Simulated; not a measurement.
## AlAs (F-43m): spin-orbit coupling beyond the local functionals

Aim: the spin-orbit change of the gap of AlAs (F-43m).

Calculated with the unnamed code; density functionals with and without spin-orbit coupling, plane waves, PAW.

**Experimental background.**

- Gap 3.018 eV: lowest direct gap at Gamma; earlier measurement quoted from literature, technique not stated; 300 K; bulk crystal (pure AlAs, literature value used as model input) (quoted in “Simultaneous Measurement of Mid-Infrared Refractive Indices in Thin-Film Heterostructures: Methodology and Results for GaAs/AlGaAs”, 2023, arxiv:2301.08293).

### Step 1. Starting point

The structure is cubic, space group F-43m (No. 216). Conventional cell: a = 5.661 Å, b = 5.661 Å, c = 5.661 Å, α = 90.00°, β = 90.00°, γ = 90.00°. Nearest to Al lie 4 As at 2.45 Å. As has 4 Al at 2.45 Å nearest. Farther neighbours are not listed.

The cell and positions come from the Crystallography Open Database and are kept as given unless a step says otherwise.

### Step 2. HSE06, 4×4×4 mesh

This step: DFT, HSE06, plane waves, PAW; PAW set soft_1.

input.yaml reads:

```yaml
crystal:
  lattice:
    - [0.0, 2.8304, 2.8304]
    - [2.8304, 0.0, 2.8304]
    - [2.8304, 2.8304, 0.0]
  atoms:
    - { symbol: Al, position: [0.0, 0.0, 0.0] }
    - { symbol: As, position: [0.25, 0.25, 0.25] }
kpoints:
  mp_grid: { grid: [4, 4, 4] }
  band_path:
    path:
      - [0.0, 0.0, 0.0]
      - [-0.5, -0.5, 0.0]
      - [-0.375, -0.375, 0.25]
      - [-0.375, 0.0, 0.375]
      - [0.0, 0.0, 0.5]
      - [-0.5, -0.25, 0.25]
    npoints: 1
hamiltonian:
  xc: hse06
  pseudopotentials: { kind: paw, paw: { folder: soft_1 } }
scf:
  occupations: { method: fixed }
  n_extra_bands: 4
output:
  eigenvalues: true
  write_density: true
  write_potential: true
  elf: true
  volumetric_format: npy
```

Started as:

```sh
dft run input.yaml --threads 3 --pin off --max-ram 92160MiB --backend cuda --events-out ev --progress --plain --runs-dir out --devices 1 --max-vram 13GiB
```

Numbers of over 12 decimals in the logs are rounded to 6 here.

Log:

```text
scf.n_extra_bands = 4 over 9 filled bands (N_el = 18.0): the run solves 13 bands
GPUs: using 1 of 1 available (devices: 1).
Engine: dft, x86_64-unknown-linux-gnu
Pseudopotentials: kind: paw
Pseudopotential: Al, paw, valence charge 3, recommended cutoff 420 eV (normal), soft_1/Al.paw
Pseudopotential: As, paw, valence charge 15, recommended cutoff 420 eV (normal), soft_1/As.paw
Functional definition: HSE06
  parameter a = 0.25
  parameter omega = 0.11/bohr
  exchange = pbe_x - a*pbe_x_sr(omega) + a*exact_x_sr(omega)
  correlation = pbe_c
davidson cushion auto → on  (no smearing: the cushion is to keep the highest requested band from converging to the state above it; pin scf.eigensolver.cushion to override)
device memory: the entry about to start is reckoned to put 0.8 GiB on a device that reports 26.8 GiB free (of which the cap on the GPU budget leaves the run 13.0 GiB)
GPU FFT provider: cuFFT
GPU libraries: cuBLAS 13.8.2, cuFFT 12.4.0, cuSOLVER 12.3.4
Crystal: 2 atoms, lattice volume = 45.350 Å³
Basis set: ecut = 420 eV, 893 PW (Γ)
Bands: 13, of which v1, the nominal top of the filled ones, is band 9 counted from 1 (8 counted from 0)
Symmetry: 24 space group operations
Space group: F-43m (ITA 216), of the structure as read, at distance tolerance 3.6e-5 Å
k-points: 8 of 64 (time reversal used)
Non-local potential: Al, projectors of the file, l = 0: 2, l = 1: 2, l = 2: 1
Non-local potential: As, projectors of the file, l = 0: 2, l = 1: 2, l = 2: 3, l = 3: 1
PAW form: soft (Blöchl's): semilocal exchange-correlation on the pseudo side does not see the compensation charge
PAW frozen core: Al, regenerated for the run's functional, and the local potential with it (the file was generated under x = pbe(κ = 0.804, μ = 0.219515), c = pbe(β = 0.066725))
PAW frozen core: As, regenerated for the run's functional, and the local potential with it (the file was generated under x = pbe(κ = 0.804, μ = 0.219515), c = pbe(β = 0.066725))
PAW one-centre angular grid: Al, 110 points (default); XC on 64 Gauss nodes
PAW one-centre angular grid: As, 590 points (default); XC on 64 Gauss nodes
Initial density: superposition of atomic densities (chi_scale 0.1, normalization cell, long waves kept (reshape's long-wave potential 0.00 eV rms))
Initial wavefunctions: pseudopotential atomic-orbital guess
GPU buffer pool allocated for 19683 grid points (all kernels)
GPU transforms: local potential and band sums: pruned to the plane-wave sphere, on 25×27×27
Functional: x = pbe(κ = 0.804, μ = 0.219515), c = pbe(β = 0.066725), warm-up for x = pbe(κ = 0.804, μ = 0.219515) + 0.25 (exact − pbe) at short range (hse, ω = 0.207870 Å⁻¹), c = pbe(β = 0.066725); HSE06 as pw.x's `hse` composes it (authors' and Libxc's form: `xc: wpbeh`)
[...]
Exchange kernel: α = 0.2500, screened, ω = 0.2079 Å⁻¹, Wigner–Seitz truncation, v(0) = 1026.9913 eV·Å³, q-mesh 4×4×4, nearest image of the exchange supercell L = 16.01 Å, pair-density grid 15×15×15, without the augmentation charges, whose exchange is taken in its separable form by FFT convolution over the k-point mesh (sized by the pseudopotential files, 24×24×24 at the most), smooth part of the exact exchange by density-matrix convolution in up to 1.21 GiB of GPU memory as planned if the GPU has room (build and FFT work areas not counted)
Frozen-core exchange: fock
SCF iter   1: F=—  HF=-5396.240464 eV  |F-HF|=—  |Δ(HF+E_count)|=         —  Δρ=5.67e-5  dr2=5.23e-7  ethr=8.46e-7  ⟨swp⟩=2.2  Hψ=242  notcnv=0
preconditioner: auto → none  [insulator: Δε(μ)=2.091 eV  Ē_g=11.182 eV  n_scr=14 (ndim 8)  ℏωp=15.6 eV  f_vac=0.009]
iter 2 solved again at ethr=2.59e-10 eV; its pass at ethr=2.74e-9 eV (dr2=4.66e-8 eV) is discarded
SCF iter   2: F=—  HF=-5396.240464 eV  |F-HF|=—  |Δ(HF+E_count)|=   1.39e-7  Δρ=1.67e-5  dr2=7.04e-8  ethr=2.59e-10  ⟨swp⟩=2.0  Hψ=670  notcnv=0
SCF iter   3: F=-5396.240464 eV  HF=-5396.240464 eV  |F-HF|=1.26e-8  |Δ(HF+E_count)|=   1.73e-8  Δρ=4.66e-6  dr2=3.01e-8  ethr=2.59e-10  ⟨swp⟩=3.2  Hψ=344  notcnv=0
SCF 3 converged in 3 iterations: F = -5396.240464 eV  dr2 = 3.01e-8
hybrid outer 2: dexx = +2.308e-7 eV, tail = 8.18e-8 eV, Δε = 2.48e-3 eV (about 2.42e-4 eV left of the loop's levels)
device memory: the entry about to start is reckoned to put 0.3 GiB on a device that reports 26.8 GiB free (of which the cap on the GPU budget leaves the run 13.0 GiB)
NSCF: frozen V_eff on 6 k-points
hybrid SCF converged: 2 outer / 9 inner (+4 warm-up), last move |dexx| = 2.31e-7 eV, tail = 8.18e-8 eV
Stability not checked: this state was not tested for a lower state beside it, because the functional holds exact exchange (a hybrid, or Hartree-Fock), whose exchange loop this test does not read (fock_operator; see scf.lower_state_search)
Free energy (F): -5396.240465 eV
Frozen-core exchange: fock
Harris-Foulkes:  -5396.240465 eV  (|F-HF|=1.26e-8)
Internal energy: -5396.240465 eV  (E = F + TS)
E sigma→0 (E₀):  -5396.240465 eV
Fermi energy:    5.680391 eV
--- Per-component energies (eV) ---
  E_band       = -315.271996
  E_kinetic    = 120.934083
  E_local      = -2380.723225  (includes V_loc(G=0)·N_el)
  E_nonlocal   = -385.139428
  E_hartree    = 1297.236048
  E_xc         = -88.423627
  E_vxc        = -83.873307  (∫ρ·V_xc dr)
  E_exx        = -64.997655  (= α·E_x^exact, valence–valence)
  E_paw        = -2437.985512  (= ΣΔE_a)
  E_vpaw       = -50.942292  (= ΣTr[D̂ρ^β])
  E_aug_tail   = -0.000005  (compensation charges beyond the density's cutoff)
  E_ewald      = -1456.336059
  E_core_change = -0.805085  (= ΣΔE_core)
  E_smearing   = -0.000000  (= −TS)
  E_closure    = -0.000000  (closes the sum)
  Σ components = -5396.240465   (vs F -5396.240465, Δ=9.09e-13)
--- Band table (eV; the first three rows and the last of 8) ---
  k-point 0: bands = [... 5 lower, -7.3480, 5.6804, 5.6804, 5.6804, 8.6706, 10.8442, 10.8442, 10.8442]
  k-point 1: bands = [... 5 lower, -6.7013, 2.0529, 5.1669, 5.1669, 9.1509, 11.5019, 11.5019, 13.1631]
  k-point 2: bands = [... 5 lower, -5.7456, -0.4182, 4.7836, 4.7836, 8.6365, 11.2262, 11.2262, 14.3805]
  k-point 7: bands = [... 5 lower, -5.0824, 0.1193, 2.2389, 2.6493, 10.7760, 12.3415, 12.4017, 12.6111]
```

Elapsed: 16 s, on 1 × NVIDIA H100 80GB HBM3 (shared by 6 runs) with 3 threads of AMD EPYC 7R13 (Zen 3), shared host; peak memory 1 GiB.

This step gave:

```yaml
gap: 2.091 eV
valence_top_at: Γ
conduction_bottom_at: X
least_direct_gap: 2.990 eV
exact_exchange_fraction: 0.25
```

The gap is indirect, with the least direct gap 0.90 eV higher.

### Step 3. HSE06+SOC, 4×4×4 mesh

Spin-orbit coupling can split or shift the edges; a non-collinear run measures by how much.

This step: DFT, HSE06 with spin-orbit coupling, plane waves, PAW; PAW set soft_1.

Edit input.yaml of step 2 so:

```diff
@@ -21,6 +21,9 @@
   xc: hse06
-  pseudopotentials: { kind: paw, paw: { folder: soft_1 } }
+  pseudopotentials: { kind: paw_fr, paw: { folder: soft_1 } }
 scf:
   occupations: { method: fixed }
-  n_extra_bands: 4
+  n_extra_bands: 8
+magnetization:
+  noncollinear: true
+  spin_orbit: true
 output:
```

Log:

```text
[...]
GPUs: using 1 of 1 available (devices: 1).
[...]
non-collinear run that drives no moment, with spin-orbit: no starting moment large enough to seed its density (crystal.atoms[].spin), no starting occupations that ask for one, no magnetisation constraint and no magnetic field, so the semilocal B_xc is pinned to zero
[...]
GPU FFT provider: cuFFT
GPU libraries: cuBLAS 13.8.2, cuFFT 12.4.0, cuSOLVER 12.3.4
Crystal: 2 atoms, lattice volume = 45.350 Å³
Basis set: ecut = 420 eV, 893 PW (Γ)
Bands: 26, of which v1, the nominal top of the filled ones, is band 18 counted from 1 (17 counted from 0)
Symmetry: 24 space group operations + 24 with time reversal
[...]
k-points: 8 of 64 (time reversal used)
Projection manifold: j_resolved (fully-relativistic pseudo-atomic orbitals)
[...]
GPU buffer pool allocated for 19683 grid points (all kernels)
[...]
SCF iter   1: F=—  HF=-5394.749938 eV  |F-HF|=—  |Δ(HF+E_count)|=         —  Δρ=3.77e-2  dr2=7.43e-1  dr2_m=0.00e0 (ungated)  ethr=1.00e-1  |M|=0.00e0 ∫|m|=0.00e0 μB  |m|>n=0.0e0 m-floor=0.0e0 τ_xc=0.0e0  β_m=0.30  ⟨swp⟩=4.1  Hψ=798  notcnv=0
[...]
SCF iter   5: F=-5394.621039 eV  HF=-5394.621032 eV  |F-HF|=6.90e-6  |Δ(HF+E_count)|=   1.02e-4  Δρ=2.34e-4  dr2=1.26e-5  dr2_m=0.00e0 (ungated)  ethr=1.30e-6  |M|=0.00e0 ∫|m|=0.00e0 μB  |m|>n=0.0e0 m-floor=0.0e0 τ_xc=0.0e0  ⟨swp⟩=4.0  Hψ=593  notcnv=0
SCF 1 stopped early in 5 iterations: F = -5394.621039 eV  dr2 = 1.26e-5
[...]
GPU FFT provider: cuFFT
GPU libraries: cuBLAS 13.8.2, cuFFT 12.4.0, cuSOLVER 12.3.4
Projection manifold: j_resolved (fully-relativistic pseudo-atomic orbitals)
[...]
GPU buffer pool allocated for 19683 grid points (all kernels)
[...]
Frozen-core exchange: fock
SCF iter   1: F=—  HF=-5395.481199 eV  |F-HF|=—  |Δ(HF+E_count)|=         —  Δρ=4.03e-3  dr2=4.78e-3  dr2_m=0.00e0 (ungated)  ethr=7.01e-7  |M|=0.00e0 ∫|m|=0.00e0 μB  |m|>n=0.0e0 m-floor=0.0e0 τ_xc=0.0e0  β_m=0.30  ⟨swp⟩=7.8  Hψ=1185  notcnv=0
[...]
SCF iter   6: F=-5395.477700 eV  HF=-5395.477700 eV  |F-HF|=5.88e-7  |Δ(HF+E_count)|=   4.60e-5  Δρ=5.08e-5  dr2=7.64e-7  dr2_m=0.00e0 (ungated)  ethr=1.41e-9  |M|=0.00e0 ∫|m|=0.00e0 μB  |m|>n=0.0e0 m-floor=0.0e0 τ_xc=0.0e0  ⟨swp⟩=5.1  Hψ=919  notcnv=0  defer=1
SCF 2 stopped early in 6 iterations: F = -5395.477700 eV  dr2 = 7.64e-7
hybrid outer 1: dexx = +4.480e-3 eV, tail = 3.03e-5 eV
GPU FFT provider: cuFFT
GPU libraries: cuBLAS 13.8.2, cuFFT 12.4.0, cuSOLVER 12.3.4
Projection manifold: j_resolved (fully-relativistic pseudo-atomic orbitals)
GPU buffer pool allocated for 19683 grid points (all kernels)
[...]
Frozen-core exchange: fock
SCF iter   1: F=—  HF=-5395.477947 eV  |F-HF|=—  |Δ(HF+E_count)|=         —  Δρ=5.47e-5  dr2=5.11e-7  dr2_m=0.00e0 (ungated)  ethr=8.40e-7  |M|=0.00e0 ∫|m|=0.00e0 μB  |m|>n=0.0e0 m-floor=0.0e0 τ_xc=0.0e0  β_m=0.30  ⟨swp⟩=2.2  Hψ=469  notcnv=0
[...]
SCF iter   3: F=-5395.477947 eV  HF=-5395.477947 eV  |F-HF|=6.47e-9  |Δ(HF+E_count)|=   1.23e-8  Δρ=7.70e-6  dr2=3.73e-8  dr2_m=0.00e0 (ungated)  ethr=5.34e-10  |M|=0.00e0 ∫|m|=0.00e0 μB  |m|>n=0.0e0 m-floor=0.0e0 τ_xc=0.0e0  ⟨swp⟩=3.1  Hψ=579  notcnv=0
SCF 3 converged in 3 iterations: F = -5395.477947 eV  dr2 = 3.73e-8
[...]
NSCF: frozen V_eff on 6 k-points
[...]
Magnetization: |M| = 0.0000 μB,  M = (+0.0000, +0.0000, +0.0000) μB
Absolute magnetization: 0.0000 μB (∫|m|)
  site 0: m = (+0.0000, +0.0000, +0.0000) μB, |m| = 0.0000 μB  (R = 1.01 Å)
  site 1: m = (+0.0000, +0.0000, +0.0000) μB, |m| = 0.0000 μB  (R = 1.01 Å)
Free energy (F): -5395.477947 eV
Frozen-core exchange: fock
[...]
Internal energy: -5395.477947 eV  (E = F + TS)
E sigma→0 (E₀):  -5395.477947 eV
Fermi energy:    5.784994 eV
[...]
--- Band table (eV; the first three rows and the last of 8) ---
  k-point 0: bands = [... 14 lower, 5.7850, 5.7850, 5.7850, 5.7850, 8.6712, 8.6712, 10.8199, 10.8199, ... 4 higher]
  k-point 1: bands = [... 14 lower, 5.0695, 5.0695, 5.2627, 5.2628, 9.1512, 9.1512, 11.4851, 11.4851, ... 4 higher]
  k-point 2: bands = [... 14 lower, 4.6887, 4.6887, 4.8755, 4.8755, 8.6368, 8.6368, 11.2167, 11.2167, ... 4 higher]
  k-point 7: bands = [... 14 lower, 2.1620, 2.3002, 2.6531, 2.6575, 10.7724, 10.7734, 12.2862, 12.3953, ... 4 higher]
```

Elapsed: 20 s, on 1 × NVIDIA H100 80GB HBM3 (shared by 6 runs) with 3 threads; peak memory 1.3 GiB.

This step gave:

- gap: 1.986 eV
- valence top at: Γ
- conduction bottom at: X
- least direct gap: 2.886 eV
- exact-exchange fraction: 0.25

The gap stands −0.10 eV against HSE06.

### Step 4. Together

Times are wall times on 1 × NVIDIA H100 80GB HBM3 (shared by 6 runs) with 3 threads of AMD EPYC 7R13 (Zen 3), shared host, good to a factor of about two.

| level | gap (eV) | with coupling (eV) | change (eV) | time | with coupling |
| --- | --- | --- | --- | --- | --- |
| HSE06 | 2.09 | 1.99 | −0.10 | 16 s | 20 s |

### Step 5. Outcome

```json
{"HSE06": "2.09 eV", "HSE06+SOC": "1.99 eV"}
```

What this shows: Spin-orbit coupling changes the gap by −0.10 eV and the least direct gap by −0.10 eV. Against experiment, by HSE06+SOC: the direct gap of 2.89 eV lies −0.13 eV from the measured 3.018 eV (direct, 300 K, quoted 2023). An exciton line or allowed optical edge lies below the quasiparticle gap by the binding energy; a forbidden edge can push the onset above it. The lattice is static and excitons are left out.

[Paths, hosts, dates, memory and timing lines, banners, echoed tables and standing remarks are left out of the program output.]

[Logs are printed without paths, hosts, clocks, repeated set-up lines and the standing remarks that a program may print on its own settings, such as how far it seeks lower states.]

[Runs of the session that timed out or met a known fault of the program may be left out.]

[Cells called generated may have been cut or substituted from an entry of the Crystallography Open Database or the Materials Project.]

[Hosts, paths, dates, database ids (printed as entryN), source tags and the programs' standing remarks are cut or masked in the printed files.]
